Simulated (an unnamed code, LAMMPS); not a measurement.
# Amorphous Al2O3 (175 atoms) in motion

How do the atoms of amorphous Al2O3 (175 atoms) move, and what local order do they keep?

Main program and level: unnamed code; Kohn-Sham DFT, RPBE, PAW (set soft_2), plane waves.

**What experiment says.** The density of powdered alumina glass made by anodizing aluminium was measured with a helium pycnometer at room temperature (“Structure of alumina glass”, 2022, PMC8752723): density 3.05 g/cm³; number of O about Al 4.73 (by 27Al MAS NMR).

## Step 1: The starting structure

The cell holds 175 atoms: 70 Al and 105 O. Cell: a = 12.116 Å, b = 12.116 Å, c = 12.116 Å, α = 90.0°, β = 90.0°, γ = 90.0°. 175 atoms (70 Al, 105 O) placed at random at 3 g/cm³, melted at 5000 K for 10 ps at fixed volume with the Morse and Coulomb pair potential with partial charges (Pedone, Malavasi, Menziani, Cormack and Segre, J. Phys. Chem. B 110, 11780 (2006)). Quenched from 5000 K to 300 K at 50 K/ps and fixed volume, held 10 ps at zero pressure.

What the set-up can't give: The quench rate of 50 K/ps far exceeds what a furnace or splat quench reaches, so expect more defects and frozen-in strain than in a real sample. The network of bonds at the start is that of the classical potential that made the cell. The Brillouin zone is sampled at Γ only, in a cell whose shortest periodic width is 12 Å.

## Step 2: How the cell was made

A classical potential makes the cell.

This step: classical MD, Morse and Coulomb pair potential with partial charges (Pedone, Malavasi, Menziani, Cormack and Segre, J. Phys. Chem. B 110, 11780 (2006)) (LAMMPS 22 Jul 2025 - Update 4).

in.lmp

```
# melt-quench of Al70O105
units metal
atom_style charge
boundary p p p
region box block 0 12.5485 0 12.5485 0 12.5485
create_box 2 box
mass 1 26.9815   # Al
mass 2 15.9990   # O
create_atoms 1 random 70 47849 NULL overlap 1.5 maxtry 2000
create_atoms 2 random 105 47856 NULL overlap 1.5 maxtry 2000
pair_style hybrid/overlay pedone 5.5 coul/long 8.0
pair_coeff * * coul/long
pair_coeff 1 2 pedone 0.361581 1.900442 2.164818 0.9   # Al-O
pair_coeff 2 2 pedone 0.042395 1.379316 3.618701 22   # O-O
set type 1 charge 1.8
set type 2 charge -1.2
kspace_style pppm 1.0e-4
neigh_modify delay 0 every 1 check yes
thermo_style custom step time temp pe press density
thermo_modify norm yes
timestep 0.002
thermo 100
min_style cg
minimize 1e-4 1e-4 200 2000
reset_timestep 0
velocity all create 5000 47850 mom yes dist gaussian
fix lim all nve/limit 0.05
fix lan all langevin 5000 5000 0.2 47851 zero yes
thermo 500
run 1000 post no
unfix lim
unfix lan
thermo 833
fix md all nvt temp 5000 5000 0.2
run 5000 post no
unfix md
thermo 4700
fix md all nvt temp 5000 300 0.2
run 47000 post no
unfix md
thermo 1666
fix md all npt temp 300 300 0.2 iso 0 0 2
run 5000 post no
unfix md
write_dump all custom glass.dump id type xs ys zs modify sort id
```

Command:

```console
$ lmp -in in.lmp -log none -nocite
```

Numbers of over 12 decimals in the logs are rounded to 6 here.

The program printed:

```text
LAMMPS (22 Jul 2025 - Update 4)
Created orthogonal box = (0 0 0) to (12.5485 12.5485 12.5485)
Created 70 atoms
Created 105 atoms
PPPM initialization ...
  G vector (1/distance) = 0.38985953
  grid = 15 15 15
  estimated relative force accuracy = 3.8273685e-05
   Step          Time           Temp          PotEng         Press         Density
         0   0              0             -1.1496497      796752.81      2.9989656
        72   0.144          0             -13.430857     -79365.38       2.9989656
72 steps with 175 atoms
Minimization stats:
  Stopping criterion = energy tolerance
  Energy initial, next-to-last, final =
     -1.14964969816442  -13.4296506492864   -13.430857224194
  Force two-norm initial, final = 415.37182 3.0945289
  Iterations, force evaluations = 72 83
   Step          Time           Temp          PotEng         Press         Density
[... 7 lines left out ...]
      2499   4.998          4736.9999     -12.762091      25541.437      2.9989656
      3332   6.664          5377.7207     -12.695215      81079.258      2.9989656
      4165   8.33           4952.7469     -12.731724      50785.954      2.9989656
      4998   9.996          5099.9106     -12.706408      59370.776      2.9989656
      5831   11.662         5082.4893     -12.736795      32469.146      2.9989656
[... 1 line left out ...]
5000 steps with 175 atoms
   Step          Time           Temp          PotEng         Press         Density
[... 12 lines left out ...]
47000 steps with 175 atoms
   Step          Time           Temp          PotEng         Press         Density
[... 1 line left out ...]
     53312   106.624        333.82368     -13.564215      7086.0285      3.3257301
     54978   109.956        335.86098     -13.572253      3527.731       3.3294295
     56644   113.288        284.08245     -13.56909       2393.8813      3.3189687
     58000   116            327.20444     -13.574643      3967.6295      3.3313674
5000 steps with 175 atoms
```

## Step 3: Dynamics started at 300 K

A Nosé–Hoover thermostat steers the temperature while disturbing the dynamics little. The time step is 1.0 fs.

input.yaml

```yaml
crystal:
  lattice:
    - [12.11643, 0.0, 0.0]
    - [0.0, 12.11643, 0.0]
    - [0.0, 0.0, 12.11643]
  atoms:
    - { symbol: Al, position: [0.19202, 0.66323, 0.79356] }
    - { symbol: Al, position: [0.14297, 0.71208, 0.54516] }
    - { symbol: Al, position: [0.76334, 0.16082, 0.4618] }
    - { symbol: Al, position: [0.84648, 0.75763, 0.55763] }
    - { symbol: Al, position: [0.45159, 0.55555, 0.2241] }
    - { symbol: Al, position: [0.96742, 0.13803, 0.24926] }
    - { symbol: Al, position: [0.5425, 0.69139, 0.05387] }
    - { symbol: Al, position: [0.17608, 0.39202, 0.74111] }
    - { symbol: Al, position: [0.10664, 0.14831, 0.79958] }
    - { symbol: Al, position: [0.68382, 0.62639, 0.29918] }
    - { symbol: Al, position: [0.19758, 0.99725, 0.55118] }
    - { symbol: Al, position: [0.53766, 0.22466, 0.1451] }
    - { symbol: Al, position: [0.36537, 0.17978, 0.47974] }
    - { symbol: Al, position: [0.99129, 0.76309, 0.73318] }
    - { symbol: Al, position: [0.3359, 0.62123, 0.41536] }
    - { symbol: Al, position: [0.65752, 0.39981, 0.38043] }
    - { symbol: Al, position: [0.06933, 0.02138, 0.99102] }
    - { symbol: Al, position: [0.15926, 0.59533, 0.20885] }
    - { symbol: Al, position: [0.01345, 0.55119, 0.41225] }
    - { symbol: Al, position: [0.73288, 0.87644, 0.37621] }
    - { symbol: Al, position: [0.00412, 0.79065, 0.99178] }
    - { symbol: Al, position: [0.29035, 0.63108, 0.03681] }
    - { symbol: Al, position: [0.67242, 0.45166, 0.1292] }
    - { symbol: Al, position: [0.42372, 0.33674, 0.33545] }
    - { symbol: Al, position: [0.59333, 0.0287, 0.94055] }
    - { symbol: Al, position: [0.4736, 0.44135, 0.53768] }
    - { symbol: Al, position: [0.75022, 0.33153, 0.61849] }
    - { symbol: Al, position: [0.36594, 0.24083, 0.77754] }
    - { symbol: Al, position: [0.94279, 0.33285, 0.79686] }
    - { symbol: Al, position: [0.96134, 0.56681, 0.94855] }
    - { symbol: Al, position: [0.52928, 0.43041, 0.96711] }
    - { symbol: Al, position: [0.93073, 0.66638, 0.2001] }
    [... 137 atom lines left out ...]
    - { symbol: O, position: [0.30412, 0.27642, 0.38203] }
    - { symbol: O, position: [0.45366, 0.76374, 0.93629] }
    - { symbol: O, position: [0.45498, 0.14592, 0.70272] }
    - { symbol: O, position: [0.78215, 0.47744, 0.05148] }
    - { symbol: O, position: [0.44946, 0.2938, 0.53729] }
    - { symbol: O, position: [0.51792, 0.42158, 0.39883] }
kpoints:
  mp_grid: { grid: [1, 1, 1] }
hamiltonian:
  xc: rpbe
scf:
  occupations: { method: gaussian, width: 0.025 }
output:
  forces: true
md:
  timestep: 1.0
  n_steps: 84
  ensemble: nvt_nose_hoover
  temperature: 300
  initial_velocities: maxwell_boltzmann
  seed: 2622
```

Command:

```console
$ dft run input.yaml --threads 4 --pin off --max-ram 8192MiB --backend cpu --events-out ev --progress --plain --runs-dir out
```

The program printed:

```text
Warning: md: disabling space-group detection — thermal motion breaks the input geometry's symmetry, so no spatial operation reduces the k-mesh or symmetrises the density; time reversal is kept, so that k and −k are solved as one point where they differ and the mesh holds both, and exact exchange and, on two spinor components, a DFT+U term hold to it where the run has them: [...]
Engine: dft, x86_64-unknown-linux-gnu
Pseudopotentials: kind: paw
Pseudopotential: Al, paw, valence charge 3, recommended cutoff 420 eV (normal), Al.paw
Pseudopotential: O, paw, valence charge 6, recommended cutoff 420 eV (normal), O.paw
[... 5 lines on functional and potentials left out ...]
Crystal: 175 atoms, lattice volume = 1778.787 Å³
Basis set: ecut = 420 eV, 34697 PW (Γ), exchange–correlation on 162×162×162 points (8 copies of the dense FFT grid, shifted against one another)
Bands: 595, of which v1, the nominal top of the filled ones, is band 420 counted from 1 (419 counted from 0)
Symmetry: 1 space group operations
k-points: 1
[... 7 lines on functional and potentials left out ...]
Initial density: superposition of atomic densities (neutral atoms: chi_scale 0, normalization atom), corrected by the library's trained network
Initial wavefunctions: pseudopotential atomic-orbital guess
Functional: x = rpbe, c = pbe(β = 0.066725)
SCF iter   1: F=—  HF=-97805.804580 eV  |F-HF|=—  |Δ(HF+E_count)|=         —  Δρ=4.83e-3  dr2=4.71e-1  ethr=1.77e-3  ⟨swp⟩=6.0  Hψ=2681  notcnv=0  defer=75
preconditioner: auto → Resta (q_TF=auto, 2.408 Å⁻¹)  ε∞=3.4  [insulator: Δε(μ)=3.875 eV  Ē_g=16.338 eV  σ=0.025 eV  W_gap=1.00  n_scr=436 (ndim 8)  ℏωp=25.5 eV  f_vac=0.021  D(μ)=0.00/eV (n_scr^D=0)  ε∞_Penn≈3.4]
SCF iter   2: F=—  HF=-97805.718270 eV  |F-HF|=—  |Δ(HF+E_count)|=   8.63e-2  Δρ=2.38e-3  dr2=6.44e-2  ethr=5.60e-5  ⟨swp⟩=3.0  Hψ=1062  notcnv=0  defer=168
SCF iter   3: F=—  HF=-97805.722945 eV  |F-HF|=—  |Δ(HF+E_count)|=   4.68e-3  Δρ=9.50e-4  dr2=1.82e-2  ethr=7.66e-6  ⟨swp⟩=2.0  Hψ=752  notcnv=0  defer=168
SCF iter   4: F=—  HF=-97805.725216 eV  |F-HF|=—  |Δ(HF+E_count)|=   2.27e-3  Δρ=2.48e-4  dr2=9.73e-4  ethr=2.17e-6  ⟨swp⟩=2.0  Hψ=760  notcnv=0  defer=168
SCF iter   5: F=—  HF=-97805.725729 eV  |F-HF|=—  |Δ(HF+E_count)|=   5.13e-4  Δρ=1.45e-4  dr2=3.12e-4  ethr=1.16e-7  ⟨swp⟩=2.0  Hψ=845  notcnv=0  defer=168
SCF iter   6: F=—  HF=-97805.725895 eV  |F-HF|=—  |Δ(HF+E_count)|=   1.66e-4  Δρ=2.77e-5  dr2=1.54e-5  ethr=3.72e-8  ⟨swp⟩=2.0  Hψ=757  notcnv=0  defer=168
SCF iter   7: F=—  HF=-97805.731467 eV  |F-HF|=—  |Δ(HF+E_count)|=   5.57e-3  Δρ=2.76e-5  dr2=9.92e-6  ethr=1.84e-9  ⟨swp⟩=2.0  Hψ=1015  notcnv=0  defer=168
SCF iter   8: F=—  HF=-97805.731468 eV  |F-HF|=—  |Δ(HF+E_count)|=   1.17e-6  Δρ=7.72e-6  dr2=7.34e-7  ethr=1.18e-9  ⟨swp⟩=2.0  Hψ=764  notcnv=0  defer=168
SCF iter   9: F=—  HF=-97805.731469 eV  |F-HF|=—  |Δ(HF+E_count)|=   8.20e-7  Δρ=3.65e-6  dr2=1.75e-7  ethr=8.74e-11  ⟨swp⟩=2.0  Hψ=847  notcnv=0  defer=168
SCF iter  10: F=-97805.731469 eV  HF=-97805.731469 eV  |F-HF|=1.52e-8  |Δ(HF+E_count)|=   1.72e-9  Δρ=1.70e-6  dr2=3.84e-8  ethr=1.19e-11  ⟨swp⟩=4.0  Hψ=1567  notcnv=0
SCF 1 converged in 10 iterations: F = -97805.731469 eV  dr2 = 3.84e-8
  greatest PAW one-centre occupation: 0.874 electrons in one spin orbital (limit 2), on the O atom at site 144 (counted from 0), in its partial waves of l = 0
md step     0: t =     0.00 fs  T =   300.0 K  F+E_penalty+E_count = -97805.73146856 eV  E_kin = 6.747372 eV  conserved = -97798.98409662 eV  (10 SCF iters)
[... from here on, the SCF cycles and remarks between the steps are left out ...]
md step     1: t =     1.00 fs  T =   305.8 K  F+E_penalty+E_count = -97805.86181616 eV  E_kin = 6.877215 eV  conserved = -97798.98459817 eV  (8 SCF iters)
md step     2: t =     2.00 fs  T =   317.2 K  F+E_penalty+E_count = -97806.12108354 eV  E_kin = 7.135147 eV  conserved = -97798.98589911 eV  (8 SCF iters)
md step     3: t =     3.00 fs  T =   333.5 K  F+E_penalty+E_count = -97806.48817575 eV  E_kin = 7.500163 eV  conserved = -97798.98785244 eV  (8 SCF iters)
md step     4: t =     4.00 fs  T =   353.1 K  F+E_penalty+E_count = -97806.93156728 eV  E_kin = 7.940897 eV  conserved = -97798.99020493 eV  (8 SCF iters)
md step     5: t =     5.00 fs  T =   374.3 K  F+E_penalty+E_count = -97807.41326590 eV  E_kin = 8.419535 eV  conserved = -97798.99265081 eV  (4 SCF iters)
md step     6: t =     6.00 fs  T =   395.6 K  F+E_penalty+E_count = -97807.89361574 eV  E_kin = 8.896564 eV  conserved = -97798.99489077 eV  (4 SCF iters)
md step     7: t =     7.00 fs  T =   415.1 K  F+E_penalty+E_count = -97808.33607077 eV  E_kin = 9.335517 eV  conserved = -97798.99667422 eV  (4 SCF iters)
md step     8: t =     8.00 fs  T =   431.6 K  F+E_penalty+E_count = -97808.71121544 eV  E_kin = 9.706980 eV  conserved = -97798.99783192 eV  (3 SCF iters)
md step     9: t =     9.00 fs  T =   444.2 K  F+E_penalty+E_count = -97808.99951476 eV  E_kin = 9.991341 eV  conserved = -97798.99829559 eV  (4 SCF iters)
md step    10: t =    10.00 fs  T =   452.6 K  F+E_penalty+E_count = -97809.19248284 eV  E_kin = 10.179977 eV  conserved = -97798.99810181 eV  (9 SCF iters)
md step    11: t =    11.00 fs  T =   456.8 K  F+E_penalty+E_count = -97809.29218907 eV  E_kin = 10.274773 eV  conserved = -97798.99738183 eV  (4 SCF iters)
md step    12: t =    12.00 fs  T =   457.3 K  F+E_penalty+E_count = -97809.30930507 eV  E_kin = 10.286207 eV  conserved = -97798.99632693 eV  (3 SCF iters)
md step    13: t =    13.00 fs  T =   454.9 K  F+E_penalty+E_count = -97809.26017850 eV  E_kin = 10.230464 eV  conserved = -97798.99514066 eV  (3 SCF iters)
md step    14: t =    14.00 fs  T =   450.2 K  F+E_penalty+E_count = -97809.16361646 eV  E_kin = 10.126245 eV  conserved = -97798.99399860 eV  (4 SCF iters)
md step    15: t =    15.00 fs  T =   444.3 K  F+E_penalty+E_count = -97809.03807907 eV  E_kin = 9.991976 eV  conserved = -97798.99301898 eV  (3 SCF iters)
md step    16: t =    16.00 fs  T =   437.7 K  F+E_penalty+E_count = -97808.89978485 eV  E_kin = 9.843918 eV  conserved = -97798.99224387 eV  (3 SCF iters)
md step    17: t =    17.00 fs  T =   431.1 K  F+E_penalty+E_count = -97808.76190679 eV  E_kin = 9.695341 eV  conserved = -97798.99165329 eV  (3 SCF iters)
md step    18: t =    18.00 fs  T =   424.9 K  F+E_penalty+E_count = -97808.63469817 eV  E_kin = 9.556615 eV  conserved = -97798.99119432 eV  (4 SCF iters)
md step    19: t =    19.00 fs  T =   419.5 K  F+E_penalty+E_count = -97808.52614323 eV  E_kin = 9.435824 eV  conserved = -97798.99081458 eV  (3 SCF iters)
md step    20: t =    20.00 fs  T =   415.2 K  F+E_penalty+E_count = -97808.44266953 eV  E_kin = 9.339450 eV  conserved = -97798.99048433 eV  (9 SCF iters)
md step    21: t =    21.00 fs  T =   412.3 K  F+E_penalty+E_count = -97808.38955894 eV  E_kin = 9.272778 eV  conserved = -97798.99020645 eV  (4 SCF iters)
md step    22: t =    22.00 fs  T =   410.8 K  F+E_penalty+E_count = -97808.37089048 eV  E_kin = 9.239833 eV  conserved = -97798.99001867 eV  (3 SCF iters)
md step    23: t =    23.00 fs  T =   411.0 K  F+E_penalty+E_count = -97808.38905058 eV  E_kin = 9.242915 eV  conserved = -97798.98996934 eV  (4 SCF iters)
[...]
md step    77: t =    77.00 fs  T =   404.3 K  F+E_penalty+E_count = -97809.64156931 eV  E_kin = 9.093528 eV  conserved = -97798.99329822 eV  (3 SCF iters)
md step    78: t =    78.00 fs  T =   405.8 K  F+E_penalty+E_count = -97809.69937518 eV  E_kin = 9.127715 eV  conserved = -97798.99401760 eV  (3 SCF iters)
md step    79: t =    79.00 fs  T =   407.4 K  F+E_penalty+E_count = -97809.75771478 eV  E_kin = 9.162621 eV  conserved = -97798.99469322 eV  (4 SCF iters)
md step    80: t =    80.00 fs  T =   408.5 K  F+E_penalty+E_count = -97809.80609346 eV  E_kin = 9.187849 eV  conserved = -97798.99521200 eV  (9 SCF iters)
md step    81: t =    81.00 fs  T =   408.8 K  F+E_penalty+E_count = -97809.83636091 eV  E_kin = 9.195327 eV  conserved = -97798.99550502 eV  (4 SCF iters)
md step    82: t =    82.00 fs  T =   408.2 K  F+E_penalty+E_count = -97809.84386781 eV  E_kin = 9.180461 eV  conserved = -97798.99554813 eV  (3 SCF iters)
md step    83: t =    83.00 fs  T =   406.5 K  F+E_penalty+E_count = -97809.82788820 eV  E_kin = 9.142544 eV  conserved = -97798.99535970 eV  (3 SCF iters)
md step    84: t =    84.00 fs  T =   403.9 K  F+E_penalty+E_count = -97809.79132588 eV  E_kin = 9.084464 eV  conserved = -97798.99499987 eV  (9 SCF iters)
SCF converged after 9 iterations
Free energy (F): -97809.791326 eV
Harris-Foulkes:  -97809.791326 eV  (|F-HF|=1.39e-8)
Internal energy: -97809.791326 eV  (E = F + TS)
E sigma→0 (E₀):  -97809.791326 eV
Fermi energy:    8.255174 eV
--- Per-component energies (eV) ---
  E_band       = -518.668797
  E_kinetic    = 20689.040004
  E_local      = -42453.741761  (includes V_loc(G=0)·N_el)
  E_nonlocal   = 5616.597371
  E_hartree    = 15908.761890
  E_xc         = -10752.067485
  E_vxc        = -12158.699098  (∫ρ·V_xc dr)
  E_paw        = -49736.922897  (= ΣΔE_a)
  E_vpaw       = -4029.653797  (= ΣTr[D̂ρ^β])
  E_aug_tail   = 0.263043  (compensation charges beyond the density's cutoff)
  E_ewald      = -37078.318560
  E_core_change = -3.402930  (= ΣΔE_core)
  E_smearing   = -0.000000  (= −TS)
  E_closure    = 0.000000  (closes the sum)
  Σ components = -97809.791326   (vs F -97809.791326, Δ=0.00e0)
--- Forces (eV/Å), atoms counted from 1 ---
  atom   1  Al    -0.64728656     0.22304517     0.58046129
  atom   2  Al    -0.70791619     0.99421820     0.47022908
  atom   3  Al     1.72513724    -0.26454554     1.76472872
  atom   4  Al     0.65667045     0.46252905    -0.37585828
  atom   5  Al     0.43382224    -1.00688130     0.44576708
  atom   6  Al    -0.49888590     0.19813756    -0.46753683
  atom   7  Al    -0.34683758    -0.34389976    -0.38529861
  atom   8  Al    -1.50095538    -0.29257994     0.49442883
  atom   9  Al    -1.63861368    -0.76405874     0.96078600
  atom  10  Al    -0.99519051    -0.61417490     0.49456459
  atom  11  Al     0.37513818     1.45541413    -1.65238557
  atom  12  Al    -0.49893680    -0.01176403    -1.80887763
  atom  13  Al     0.06431596    -0.34291218    -0.58933544
  atom  14  Al    -1.27755138    -0.89341794    -1.36485798
[...]
atom 174  O      0.20550339     1.18279561     0.28727122
  atom 175  O     -0.53133996    -0.50571299     0.82962392
  max |Σ_I F_I| component: 1.34e-4 eV/Å
--- MD trajectory: 84 steps, t = 0.0 → 84.0 fs ---
  final state: T = 403.9 K   F+E_penalty+E_count = -97809.79132588 eV   E_kin = 9.084464 eV
  conserved energy: peak-to-peak 1.420e-2 eV (8.114e-5 eV/atom) over 84.0 fs
```

Elapsed: 17 min, on 4 threads of Intel Xeon Platinum 8259CL at 2.50GHz (Skylake/Cascade Lake), shared host; peak memory 3 GiB; 65 min of CPU time.

Reading the cycles: dr2 is the Hartree energy of the density residual (eV), the measure of convergence; HF is the Harris–Foulkes estimate of the energy, which meets the free energy F at convergence.

The program notes that it switched symmetry off.

The trajectory, sampled:

| time (fs) | T (K) | potential (meV/atom) | conserved (meV/atom) |
| --- | --- | --- | --- |
| 0.0 | 300 | 0.0 | 0.00 |
| 6.0 | 396 | -12.4 | -0.06 |
| 11.0 | 457 | -20.3 | -0.08 |
| 17.0 | 431 | -17.3 | -0.04 |
| 22.0 | 411 | -15.1 | -0.03 |
| 28.0 | 431 | -18.2 | -0.05 |
| 34.0 | 441 | -20.3 | -0.06 |
| 39.0 | 409 | -17.0 | -0.04 |
| 45.0 | 391 | -15.6 | -0.03 |
| 50.0 | 430 | -21.4 | -0.06 |
| 56.0 | 432 | -22.7 | -0.06 |
| 62.0 | 408 | -20.6 | -0.04 |
| 67.0 | 420 | -22.9 | -0.07 |
| 73.0 | 407 | -22.1 | -0.05 |
| 78.0 | 406 | -22.7 | -0.06 |
| 84.0 | 404 | -23.2 | -0.06 |

Mean square displacement from the first frame to the last: Al 0.051 Å², O 0.061 Å².

The mean square displacement by time lag:

```
time lag (fs)  Al (Å²)   O (Å²)
          1.0   3.7e-5   6.5e-5
          2.0   1.5e-4   2.6e-4
          4.0   6.0e-4  0.00103
          6.0  0.00132  0.00229
          9.0  0.00289  0.00494
         11.0  0.00421  0.00710
         12.0  0.00494  0.00826
         14.0  0.00650   0.0107
         16.0  0.00816   0.0132
         18.0  0.00990   0.0157
         19.0   0.0108   0.0169
         23.0   0.0143   0.0215
         24.0   0.0151   0.0225
         26.0   0.0168   0.0245
         28.0   0.0185   0.0262
         30.0   0.0200   0.0278
         31.0   0.0208   0.0285
         33.0   0.0223   0.0299
         36.0   0.0244   0.0317
         38.0   0.0258   0.0329
         40.0   0.0271   0.0340
         42.0   0.0284   0.0351
```

Over the second half of 84 fs the temperature averages 413 K with swings of 14 K r.m.s. The conserved energy stays within 0.081 meV/atom, peak to peak. From first frame to last O has the largest mean square displacement, 0.061 Å² at the end; the farthest move is 0.61 Å. The mean temperature of 413 K lies well off the 300 K of the input, so the thermostat hasn't yet brought the run to equilibrium. The count of bonds goes from 312 in the first frame to 328 in the last, by one set of cutoffs: 1 pairs passed out of them and 17 came within. The run spans 0.08 ps, too short for its means to be equilibrium values.

[end of part 1 of 2]

[Logs are printed without paths, hosts, clocks, repeated set-up lines and the standing remarks that a program may print on its own settings, such as how far it seeks lower states.]

[Hosts, paths, dates, database ids (printed as entryN), source tags and the programs' standing remarks are cut or masked in the printed files.]
